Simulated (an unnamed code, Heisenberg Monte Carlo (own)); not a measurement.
**Li2CrCl4: the spin model worked by hand**

Given the computed couplings of Li2CrCl4, work out by hand what they imply, and check the program's own numbers.

Program: the unnamed code. Level of theory: LDA; plane-wave spin-polarised DFT, collinear, default PAW files, exchange couplings from one run's states. Results are calculated unless marked as measured.

In doubt: couplings from runs with rigid moments are approximate, which bears on exchange couplings and what follows from them.

## Step 1: Starting point

Symmetry: C2/m, No. 12, monoclinic system. The conventional cell has a = 7.487 Å, b = 10.154 Å, c = 3.798 Å, α = 90.00°, β = 95.47°, γ = 90.00°. Nearest to Li lie 6 Cl at 2.54 to 2.79 Å. Nearest to Cr lie 6 Cl at 2.40 to 2.85 Å. Nearest to Cl lie 2 Cr at 2.40 to 2.85 Å and 2 Li at 2.54 Å. Nearest to Cl lie 1 Cr at 2.40 Å and 4 Li at 2.54 to 2.79 Å. Farther neighbours and most contacts between anions are not listed.

Coordinates:

```cif
data_structure
_symmetry_space_group_name_H-M 'P 1'
_symmetry_Int_Tables_number 1
_cell_length_a 12.6162
_cell_length_b 7.4871
_cell_length_c 7.1765
_cell_angle_alpha 61.891
_cell_angle_beta 31.894
_cell_angle_gamma 53.598
_cell_volume 287.42
loop_
_atom_site_label
_atom_site_type_symbol
_atom_site_fract_x
_atom_site_fract_y
_atom_site_fract_z
_atom_site_occupancy
Li1 Li 0.50000 0.50000 0.50000 1
Li2 Li 0.00000 0.50000 0.50000 1
Li3 Li 0.00000 0.00000 0.50000 1
Li4 Li 0.50000 0.00000 0.50000 1
Cr5 Cr 0.00000 0.00000 0.00000 1
Cr6 Cr 0.50000 0.00000 0.00000 1
Cl7 Cl 0.76787 0.24177 0.46426 1
Cl8 Cl 0.26787 0.24177 0.46426 1
Cl9 Cl 0.73677 0.76323 0.00000 1
Cl10 Cl 0.23677 0.76323 0.00000 1
Cl11 Cl 0.73213 0.75823 0.53574 1
Cl12 Cl 0.23213 0.75823 0.53574 1
Cl13 Cl 0.26323 0.23677 0.00000 1
Cl14 Cl 0.76323 0.23677 0.00000 1
```

## Step 2: The couplings

input.yaml

```yaml
crystal:
  lattice:
    - [7.487134, -10.154412, 0.0]
    - [7.487134, 0.0, 0.0]
    - [3.381228, -5.077206, 3.780443]
  atoms:
    - { symbol: Li, position: [0.5, 0.5, 0.5] }
    - { symbol: Li, position: [0.0, 0.5, 0.5] }
    - { symbol: Li, position: [0.0, 0.0, 0.5] }
    - { symbol: Li, position: [0.5, 0.0, 0.5] }
    - { symbol: Cr, position: [0.0, 0.0, 0.0], spin: 3.3 }
    - { symbol: Cr, position: [0.5, 0.0, 0.0], spin: -3.3 }
    - { symbol: Cl, position: [0.7678685, 0.241772, 0.464263] }
    - { symbol: Cl, position: [0.2678685, 0.241772, 0.464263] }
    - { symbol: Cl, position: [0.736769, 0.763231, 0.0] }
    - { symbol: Cl, position: [0.236769, 0.763231, 0.0] }
    - { symbol: Cl, position: [0.7321315, 0.758228, 0.535737] }
    - { symbol: Cl, position: [0.2321315, 0.758228, 0.535737] }
    - { symbol: Cl, position: [0.263231, 0.236769, 0.0] }
    - { symbol: Cl, position: [0.763231, 0.236769, 0.0] }
magnetization:
  spin_polarized: true
kpoints:
  mp_grid: { grid: [5, 5, 10] }
  band_path:
    path:
      - [0.0, 0.0, 0.0]
      - [-0.5, -0.5, 0.0]
      - [-1.0872898317, -0.5, -0.2936449158]
      - [-0.9127101683, -0.5, -0.7063550842]
      - [-0.5, -0.5, -0.5]
      - [0.0, 0.0, 0.0]
      - [-1.0, 0.0, -0.5]
    npoints: 11
hamiltonian:
  xc: lda
scf:
  occupations: { method: fermi_dirac, width: 0.02 }
  lower_state_search: "off"
output:
  write_bands: true
  eigenstates:
    nscf_kmesh: { grid: [5, 5, 10] }
    top_band: c96
    exchange_couplings: { magnetic: [{ species: Cr }], moments: rigid }
checkpoint:
  read: ground.run
```

The run is started by

```console
$ dft run input.yaml --threads 4 --pin off --max-ram 8192MiB --backend cpu --events-out ev --progress --plain --runs-dir out
```

Numbers of over 12 decimals in the logs are rounded to 6 here.

Output:

```text
[...]
k-point 0 ↑: bands = [... 44 lower, 3.4475, 3.7183, 3.7219, 4.5584, 5.4278, 6.1921, 6.5476, 6.6462, ... 14 higher]
  k-point 1 ↑: bands = [... 44 lower, 3.4569, 3.7276, 3.7530, 4.5418, 5.3892, 6.2123, 6.5612, 6.6466, ... 14 higher]
  k-point 2 ↑: bands = [... 44 lower, 3.4865, 3.7448, 3.7931, 4.5157, 5.2922, 6.2684, 6.5986, 6.6422, ... 14 higher]
  k-point 77 ↓: bands = [... 44 lower, 3.4185, 3.7918, 3.8292, 4.3797, 5.3969, 6.1941, 6.6948, 6.7010, ... 14 higher]
[key lines of the parts left out:]
SCF converged after 3 iterations
Magnetization: -0.0000 μB (48.0000 up, 48.0000 down)
Free energy (F): -15824.068608 eV
Fermi energy:    4.810835 eV
```

The job ended after 4.9 min (4 threads of Arm Neoverse V1, shared host; peak memory 3.8 GiB; 19 min of CPU time).

This run about the antiferromagnetic state, at rigid moments, gave the couplings below. The convention is E = −Σ J_ij e_i·e_j over ordered pairs of unit vectors, so every pair counts twice and J > 0 favours parallel moments. The Cr atoms that carry the moments see the same couplings, so one of them stands for all; s is +1 for neighbours whose moment is parallel in this state and −1 for opposed ones.

```csv
distance (Å),neighbours z,s,J (meV)
3.80,2,-1,-4.88
6.31,4,-1,0.00147
7.18,4,+1,-0.0765
7.49,2,+1,0.192
7.55,4,+1,0.198
7.60,2,+1,0.325
```

Shells beyond 7.60 Å are left out: from this cut on the running sum stays, over the next shells, within 2.5 % of the sum out to 11.2 Å, so closeness to the program's value is partly built in; the exercise shows the formula.

## Step 3: Mean-field temperature

In mean field each spin sees h = 2 J₀ m along its own direction, with J₀ = Σ z s J (the 2 comes from counting each pair twice). For classical unit spins m = coth x − 1/x with x = h/k_BT, which is x/3 for small x, so order sets in at k_BT = 2 J₀/3.

| distance (Å) | z × s × J | term (meV) | running J₀ (meV) | 2 J₀/3k_B (K) |
| --- | --- | --- | --- | --- |
| 3.80 | 2 × (-1) × (-4.88) | 9.76 | 9.76 | 75.5 |
| 6.31 | 4 × (-1) × (0.00147) | -0.00588 | 9.75 | 75.5 |
| 7.18 | 4 × (+1) × (-0.0765) | -0.306 | 9.45 | 73.1 |
| 7.49 | 2 × (+1) × (0.192) | 0.384 | 9.83 | 76.1 |
| 7.55 | 4 × (+1) × (0.198) | 0.792 | 10.6 | 82.2 |
| 7.60 | 2 × (+1) × (0.325) | 0.65 | 11.3 | 87.2 |

With k_B = 0.08617 meV/K: T = 2 × 11.27 / (3 × 0.08617) = 87.2 K. The program, summing all shells, gives 86.7 K.

## Step 4: A check against total energies

The energy of a collinear order is −Σ z s J a spin, with the signs s of that order. Summed by program over every pair out to 11.2 Å, against the free energies of self-consistent runs at a smearing of 0.02 eV (meV a magnetic atom, above «antiferro q=(1/2,1/2,1/2) +−»; q in fractions of the reciprocal vectors of the smallest cell):

| typed order | from the couplings | self-consistent | largest moment (μB) |
| --- | --- | --- | --- |
| antiferro q=(0,0,1/2) +− | 0.976 | 0.947 | 3.33 |
| ferro + | 19.4 | 18.9 | 3.35 |
| antiferro q=(1/2,1/2,0) +− | 20.3 | 20.1 | 3.35 |
| antiferro q=(0,1/2,0) +− | 20.8 | 20.5 | 3.35 |

## Step 5: What came out

```
J₀ from the table                     : 11.3 meV
mean-field temperature by hand        : 87.2 K
mean-field temperature of the program : 86.7 K
```

In words: The table gives J₀ = 11.3 meV and a mean-field temperature of 87.2 K, 0.62 % from the program's value. Summed by distance, the neighbours at 3.80 Å support the order most, with 9.76 meV. The couplings miss the energies of the other orders by up to 3 %; leaving out the last 1 Å of pairs moves the sums by up to 0.0151 meV. Fluctuations lower the estimate: 27.0 K by Tyablikov, 30.0 K by Monte Carlo (own code), smoothed heat-capacity peak and 32.2 K by its susceptibility peak, against 86.7 K in mean field.

Caveats: In sibling runs with other settings (doping; 6 of 6 at rigid moments) the mean-field temperature, where this order stays the lowest by its couplings, runs from 48.2 to 172 K; it is not, or not firmly, in 2 (-0.5 electrons a cell and -1 electrons a cell). This exercise is set only for crystals whose listed pairs give the program's mean-field value within 4 %, so that agreement is no test of the method. Temperatures are for classical spins of fixed length. Couplings at rigid moments can miss size and sign. The cell is a computed entry of a database, at its computed volume; whether it is the phase that this substance takes at low temperature was not checked, so the results belong to this structure alone. The program's own search for lower states was off in the run that this rests on.

[Logs and program files are shortened in this print: banners, set-up blocks, solver, clock and traceback lines can be left out without a mark of their own.]

[Logs are printed without paths, hosts, clocks, repeated set-up lines and the standing remarks that a program may print on its own settings, such as how far it seeks lower states.]

[Hosts, paths, dates, database ids (printed as entryN), source tags and the programs' standing remarks are cut or masked in the printed files.]

[Where a cell is said to come from a database of computed structures, the database is the Materials Project.]
